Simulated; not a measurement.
# Quasiparticle gap of CdTe (F-43m)

How far does one-shot GW move the PBE gap of CdTe (F-43m)?

Calculated with an electronic-structure code; PBE, then G0W0 on it, plane waves, PAW.

**The experiments to reproduce.**

- Gap 1.32 ± 0.02 eV: direct optical gap from Tauc analysis, 2.5 h deposition; UV-vis diffuse reflectance; film (electrodeposited 2.5 h on FTO, nearly stoichiometric) (“Electrodeposition of CdTe Thin Films for Solar Energy Water Splitting”, 2020, pmc:7177234).

- Gap 1.592 eV: near-band-edge L1 bound-exciton energy extrapolated to 0 K (Varshni), slightly below the true gap; temperature-dependent photoluminescence; 0 K; bulk crystal (vertical Bridgman single crystal) (“Photoluminescence characteristics of Cd1-xMnxTe single crystals grown by the vertical Bridgman method”, 2012, pmc:3275455).

- Gap 1.48 ± 0.02 eV: direct optical gap from Tauc analysis, 1.5 h deposition; UV-vis diffuse reflectance; film (electrodeposited 1.5 h on FTO, Te-rich) (“Electrodeposition of CdTe Thin Films for Solar Energy Water Splitting”, 2020, pmc:7177234).

## (1) Starting point

The structure is cubic, space group F-43m (No. 216). The conventional cell has a = 6.480 Å, b = 6.480 Å, c = 6.480 Å, α = 90.00°, β = 90.00°, γ = 90.00°. Cd has 4 Te at 2.81 Å nearest. Te has 4 Cd at 2.81 Å nearest. Farther neighbours and most contacts between anions are not listed.

The cell and positions come from the Crystallography Open Database and are kept as given unless a step says otherwise. Spin-orbit coupling is left out unless a step names it.

## (2) Bands along the symmetry lines

Levels along a band path and on the mesh show where this functional puts the band edges.

This step: DFT, PBE, plane waves, PAW; PAW set soft_1.

File input.yaml:

```yaml
crystal:
  lattice:
    - [0.0, 3.24, 3.24]
    - [3.24, 0.0, 3.24]
    - [3.24, 3.24, 0.0]
  atoms:
    - { symbol: Cd, position: [0.0, 0.0, 0.0] }
    - { symbol: Te, position: [0.25, 0.25, 0.25] }
kpoints:
  mp_grid: { grid: [6, 6, 6] }
  band_path:
    path:
      - [[0.0, 0.0, 0.0], [-0.5, -0.5, 0.0], [-0.375, -0.375, 0.25]]
      - [[-0.375, 0.0, 0.375], [0.0, 0.0, 0.0], [0.0, 0.0, 0.5], [-0.5, -0.25, 0.25], [-0.5, -0.5, 0.0]]
    npoints: 10
hamiltonian:
  xc: pbe
  pseudopotentials: { kind: paw, paw: { folder: soft_1 } }
scf:
  occupations: { method: fermi_dirac, width: 0.02 }
  n_extra_bands: 4
output:
  eigenvalues: true
  write_density: true
  write_potential: true
  elf: true
  volumetric_format: npy
```

Launch:

```sh
> dft run input.yaml --threads 3 --pin off --max-ram 92160MiB --backend cuda --events-out ev --progress --plain --runs-dir out --devices 1 --max-vram 13GiB
```

Numbers of over 12 decimals in the logs are rounded to 6 here.

What it wrote:

```text
scf.n_extra_bands = 4 over 18 filled bands (N_el = 36.0): the run solves 22 bands
GPUs: using 1 of 1 available (devices: 1).
Engine: dft, x86_64-unknown-linux-gnu
Pseudopotentials: kind: paw
Pseudopotential: Cd, paw, valence charge 20, recommended cutoff 420 eV (normal), soft_1/Cd.paw
Pseudopotential: Te, paw, valence charge 16, recommended cutoff 420 eV (normal), soft_1/Te.paw
Functional definition: PBE
  parameter kappa = 0.804
  parameter beta = 0.066725
  exchange = pbe_x(kappa = kappa, mu = beta*pi^2/3)
  correlation = pbe_c(beta = beta)
device memory: the entry about to start is reckoned to put 0.9 GiB on a device that reports 40.3 GiB free (of which the cap on the GPU budget leaves the run 13.0 GiB)
GPU FFT provider: cuFFT
GPU libraries: cuBLAS 13.8.2, cuFFT 12.4.0, cuSOLVER 12.3.4
Crystal: 2 atoms, lattice volume = 68.024 Å³
Basis set: ecut = 420 eV, 1363 PW (Γ)
Bands: 22, of which v1, the nominal top of the filled ones, is band 18 counted from 1 (17 counted from 0)
Symmetry: 24 space group operations
Space group: F-43m (ITA 216), of the structure as read, at distance tolerance 4.1e-5 Å
k-points: 16 of 216 (time reversal used)
Non-local potential: Cd, projectors of the file, l = 0: 3, l = 1: 2, l = 2: 2, l = 3: 1
Non-local potential: Te, projectors of the file, l = 0: 2, l = 1: 2, l = 2: 2, l = 3: 1
PAW form: soft (Blöchl's): semilocal exchange-correlation on the pseudo side does not see the compensation charge
PAW one-centre angular grid: Cd, 590 points (default); XC on 64 Gauss nodes
PAW one-centre angular grid: Te, 590 points (default); XC on 64 Gauss nodes
Initial density: superposition of atomic densities (chi_scale 0.1, normalization cell, long waves kept (reshape's long-wave potential 0.00 eV rms))
Initial wavefunctions: pseudopotential atomic-orbital guess
GPU buffer pool allocated for 32768 grid points (all kernels)
GPU transforms: local potential and band sums: pruned to the plane-wave sphere, on 30×32×32
Functional: x = pbe(κ = 0.804, μ = 0.219515), c = pbe(β = 0.066725)
SCF iter   1: F=—  HF=-15235.488854 eV  |F-HF|=—  |Δ(HF+E_count)|=         —  Δρ=2.12e-2  dr2=2.10e-1  ethr=3.10e-3  ⟨swp⟩=7.4  Hψ=1783  notcnv=0
preconditioner: auto → none  [insulator: Δε(μ)=0.675 eV  Ē_g=11.592 eV  σ=0.020 eV  W_gap=1.00  n_scr=14 (ndim 8)  ℏωp=19.1 eV  f_vac=0.156  D(μ)=0.00/eV (n_scr^D=0)  ε∞_Penn≈3.7]
SCF iter   2: F=—  HF=-15235.463223 eV  |F-HF|=—  |Δ(HF+E_count)|=   2.56e-2  Δρ=8.93e-3  dr2=4.54e-2  ethr=5.84e-4  ⟨swp⟩=4.0  Hψ=889  notcnv=0
SCF iter   3: F=—  HF=-15235.465304 eV  |F-HF|=—  |Δ(HF+E_count)|=   2.08e-3  Δρ=4.38e-3  dr2=8.07e-3  ethr=1.26e-4  ⟨swp⟩=3.0  Hψ=578  notcnv=0
SCF iter   4: F=—  HF=-15235.466284 eV  |F-HF|=—  |Δ(HF+E_count)|=   9.80e-4  Δρ=5.57e-4  dr2=7.90e-5  ethr=2.24e-5  ⟨swp⟩=2.0  Hψ=672  notcnv=0
SCF iter   5: F=—  HF=-15235.467134 eV  |F-HF|=—  |Δ(HF+E_count)|=   8.50e-4  Δρ=1.13e-4  dr2=5.78e-6  ethr=2.19e-7  ⟨swp⟩=2.9  Hψ=658  notcnv=0
SCF iter   6: F=—  HF=-15235.467136 eV  |F-HF|=—  |Δ(HF+E_count)|=   1.21e-6  Δρ=3.01e-5  dr2=4.85e-7  ethr=1.61e-8  ⟨swp⟩=2.0  Hψ=580  notcnv=0
SCF iter   7: F=-15235.467136 eV  HF=-15235.467136 eV  |F-HF|=1.59e-8  |Δ(HF+E_count)|=   4.53e-8  Δρ=3.66e-6  dr2=8.42e-9  ethr=2.78e-10  ⟨swp⟩=5.0  Hψ=1311  notcnv=0
SCF 1 converged in 7 iterations: F = -15235.467136 eV  dr2 = 8.42e-9
  greatest PAW one-centre occupation: 1.000 electrons in one spin orbital (limit 2), on the Cd atom at site 0 (counted from 0), in its partial waves of l = 0
device memory: the entry about to start is reckoned to put 1.4 GiB on a device that reports 34.5 GiB free (of which the cap on the GPU budget leaves the run 13.0 GiB)
NSCF: frozen V_eff on 62 k-points, pencils in batches of 32, up to order 100
SCF converged after 7 iterations
Free energy (F): -15235.467136 eV
Harris-Foulkes:  -15235.467136 eV  (|F-HF|=1.59e-8)
Internal energy: -15235.467136 eV  (E = F + TS)
E sigma→0 (E₀):  -15235.467136 eV
Fermi energy:    7.857116 eV
--- Per-component energies (eV) ---
  E_band       = -789.880258
  E_kinetic    = 613.183141
  E_local      = -5808.770180  (includes V_loc(G=0)·N_el)
  E_nonlocal   = 186.526598
  E_hartree    = 2736.515601
  E_xc         = -278.895471
  E_vxc        = -297.905830  (∫ρ·V_xc dr)
  E_paw        = -8772.002933  (= ΣΔE_a)
  E_vpaw       = -955.943558  (= ΣTr[D̂ρ^β])
  E_aug_tail   = 0.000394  (compensation charges beyond the density's cutoff)
  E_ewald      = -3912.024287
  E_smearing   = -0.000000  (= −TS)
  E_closure    = 0.000000  (closes the sum)
  Σ components = -15235.467136   (vs F -15235.467136, Δ=0.00e0)
--- Band table (eV; the first three rows and the last of 16) ---
  k-point 0: bands = [... 14 lower, -0.5605, 7.4608, 7.4608, 7.4608, 8.2315, 12.0777, 12.0777, 12.0777]
  k-point 1: bands = [... 14 lower, -0.5616, 5.7263, 7.2331, 7.2331, 9.3199, 12.1928, 12.4162, 12.4162]
  k-point 2: bands = [... 14 lower, -0.4578, 3.8833, 6.8520, 6.8520, 9.3927, 12.7029, 12.7029, 13.7219]
  k-point 15: bands = [... 14 lower, -0.0069, 3.2455, 5.2505, 5.3428, 11.1786, 11.2574, 14.1561, 14.4546]
```

It took 10 s on 1 × NVIDIA H100 80GB HBM3 (shared by 6 runs) with 3 threads of AMD EPYC 7R13 (Zen 3), shared host; peak memory 0.94 GiB.

This step gave:

```yaml
filled_bands: 18
gap: 0.7707 eV
valence_top_at: Γ
conduction_bottom_at: Γ
least_direct_gap: 0.7707 eV
```

Over mesh and path the gap is 0.771 eV, direct, at k = Γ.

The electronic bands at the labelled points (eV, zero at the top of the highest nominally filled band):

| point | band 15 | band 16 | band 17 | band 18 | band 19 | band 20 | band 21 | band 22 |
| --- | --- | --- | --- | --- | --- | --- | --- | --- |
| Γ | -8.02 | 0.00 | 0.00 | 0.00 | 0.77 | 4.62 | 4.62 | 4.62 |
| halfway | -7.99 | -2.66 | -1.08 | -1.08 | 2.95 | 3.34 | 6.49 | 6.49 |
| X | -7.53 | -4.30 | -1.86 | -1.86 | 2.61 | 2.68 | 8.83 | 9.15 |
| halfway | -7.51 | -4.27 | -2.15 | -1.78 | 2.72 | 3.25 | 8.09 | 8.49 |
| U | -7.48 | -4.20 | -2.55 | -1.54 | 2.90 | 4.52 | 7.35 | 7.48 |
| jump to K | -7.48 | -4.20 | -2.55 | -1.54 | 2.90 | 4.52 | 7.35 | 7.48 |
| halfway | -7.96 | -3.01 | -1.49 | -0.45 | 2.83 | 4.89 | 5.33 | 5.45 |
| Γ | -8.02 | 0.00 | 0.00 | 0.00 | 0.77 | 4.62 | 4.62 | 4.62 |
| halfway | -8.02 | -2.72 | -0.43 | -0.43 | 1.99 | 5.17 | 5.17 | 5.37 |
| L | -7.67 | -4.42 | -0.77 | -0.77 | 1.82 | 5.21 | 5.21 | 7.07 |
| halfway | -7.57 | -4.23 | -2.06 | -1.26 | 3.24 | 4.61 | 5.99 | 7.21 |
| W | -7.45 | -4.18 | -2.32 | -2.19 | 4.26 | 4.69 | 5.57 | 6.32 |
| halfway | -7.49 | -4.25 | -2.10 | -2.04 | 3.32 | 3.32 | 7.46 | 7.56 |
| X | -7.53 | -4.30 | -1.86 | -1.86 | 2.61 | 2.68 | 8.83 | 9.15 |

The electronic bands as a text plot (rows in eV, shown from -8.0 to 4.6 only):

```
    4.4 |+++             ++      +++++++++            ++ +++
    3.8 |   +           +                               +   ++
    3.3 |    +++++     +   +++++                      ++     ++
    2.8 |    ++++++++++++++     ++                  ++         ++
    2.3 |   +                     ++        +      +
    1.7 |  +                        +    +++ ++++++
    1.2 | +                          +  +
    0.7 |+                            ++
    0.1 |**                         ******
   -0.4 | ***                   ******  * *****
   -0.9 |  * ***            **** ****    *     *******
   -1.4 |   *   **       ***    *         *         * ***
   -2.0 |    **   *******      *  **       *         **  ********
   -2.5 |      *        *******  *          *          ******
   -3.0 |       *               *            *
   -3.5 |        *             *              *
   -4.1 |         *************                *     ************
   -4.6 |                                       *****
   -5.1 |
   -5.6 |
   -6.2 |
   -6.7 |
   -7.2 |                                                ****
   -7.7 |      ******************            ************    ****
         Γ           X  U|K            Γ         L        W     X
```

Valence density in the ac plane of a cell with a along [110], b along [-110] and c along [001] of the cube at fractional y = 0.000, with atoms of Cd and Te within 0.2 Å of it. It is the smooth field of the valence electrons, not physical close to the nuclei.

Ten steps, logarithmic in the rise over the least value, from '_' (0 e/Å³) to '@' (23 e/Å³), each cell a mean:
```
@@##==..............::**%%@@##==..............::**%%
**++--..::::::::::..::==****++--..::::::::::..::==**
--::..::::==++++--::..::::--::..::::==++++--::..::::
......::==##%%%%++::............::==##%%%%++::......
____..::==##@@%%**--..________..::==##@@%%**--..____
______..--**####==::..__________..--**####==::..____
______..::--==--::..____________..::--==--::..______
________....::::..________________....::::..________
____________....______________________....__________
____________________________________________________
____________________________________________________
____________________________________________________
____________________________________________________
____________________________________________________
....__________________........__________________....
==--..______________..::====--..______________..::==
%%**--..____________::++##%%**--..____________::++##
@@%%++..__________..--**@@@@%%++..__________..--**@@
```
Columns run along a (9.2 Å), rows up along c (6.5 Å), edges of the conventional cell, whose origin can differ from the input's. Atoms in or near the plane, at fractional coordinates: Cd at (0.50, 0.00), Cd at (0.00, 0.00), Te at (0.75, 0.75), Te at (0.25, 0.75).

Electrostatic potential energy in the ac plane of a cell with a along [110], b along [-110] and c along [001] of the cube at fractional y = 0.000, with atoms of Cd and Te within 0.2 Å of it. With pseudopotentials it is smooth inside the atoms' cores, unlike the true potential.

Ten even steps from '_' (-26 eV) to '@' (12 eV), each cell a mean:
```
__..--##%%%%%%%%%%%%++::____..--##%%%%%%%%%%%%++::__
::--++%%##++====##%%##==::::--++%%##++====##%%##==::
++**%%##==......::**%%##++++**%%##==......::**%%##++
%%%%%%##..==@@##..==%%%%%%%%%%%%##..==@@##..==%%%%%%
@@@@@@**..**@@@@..--%%@@@@@@@@@@**..**@@@@..--%%@@@@
@@@@@@##::..++==__++%%@@@@@@@@@@##::..++==__++%%@@@@
@@@@@@%%**::....==##@@@@@@@@@@@@%%**::....==##@@@@@@
@@@@@@@@%%##**##%%@@@@@@@@@@@@@@@@%%##**##%%@@@@@@@@
@@@@@@@@@@@@@@@@@@@@@@@@@@@@@@@@@@@@@@@@@@@@@@@@@@@@
@@@@@@@@@@@@@@@@@@@@@@@@@@@@@@@@@@@@@@@@@@@@@@@@@@@@
@@@@@@@@@@@@@@@@@@@@@@@@@@@@@@@@@@@@@@@@@@@@@@@@@@@@
@@@@@@@@@@@@@@@@@@@@@@@@@@@@@@@@@@@@@@@@@@@@@@@@@@@@
@@@@@@@@@@@@@@@@@@@@@@@@@@@@@@@@@@@@@@@@@@@@@@@@@@@@
@@@@@@@@@@@@@@@@@@@@@@@@@@@@@@@@@@@@@@@@@@@@@@@@@@@@
##%%@@@@@@@@@@@@@@@@@@%%####%%@@@@@@@@@@@@@@@@@@%%##
--==##%%@@@@@@@@@@@@%%**==--==##%%@@@@@@@@@@@@%%**==
__::==%%@@@@@@@@@@%%**--..__::==%%@@@@@@@@@@%%**--..
____--##@@@@@@@@@@%%++..______--##@@@@@@@@@@%%++..__
```
Columns run along a (9.2 Å; values clipped at the 3rd and 97th percentile), rows up along c (6.5 Å), edges of the conventional cell, whose origin can differ from the input's. Atoms in or near the plane, at fractional coordinates: Cd at (0.50, 0.00), Cd at (0.00, 0.00), Te at (0.75, 0.75), Te at (0.25, 0.75).

(Part 1 of 2 ends here.)

[Paths, hosts, dates, memory and timing lines, banners, echoed tables and standing remarks are left out of the program output.]

[Logs are printed without paths, hosts, clocks, repeated set-up lines and the standing remarks that a program may print on its own settings, such as how far it seeks lower states.]

[Runs of the session that timed out or met a known fault of the program may be left out.]

[Cells called generated may have been cut or substituted from an entry of the Crystallography Open Database or the Materials Project.]

[Hosts, paths, dates, database ids (printed as entryN), source tags and the programs' standing remarks are cut or masked in the printed files.]

[Where an RPA ε∞ is given, it is that of the G0W0 mesh and is not shown converged in it. Names of k-points follow the symmetry that the program found, which can be lower than the space group named. Band edges on a path are those of the sampled points; other points can move an edge, and change direct to indirect where valleys lie close.]

[Hybrid gaps are those of their k-mesh and are not shown converged in it.]
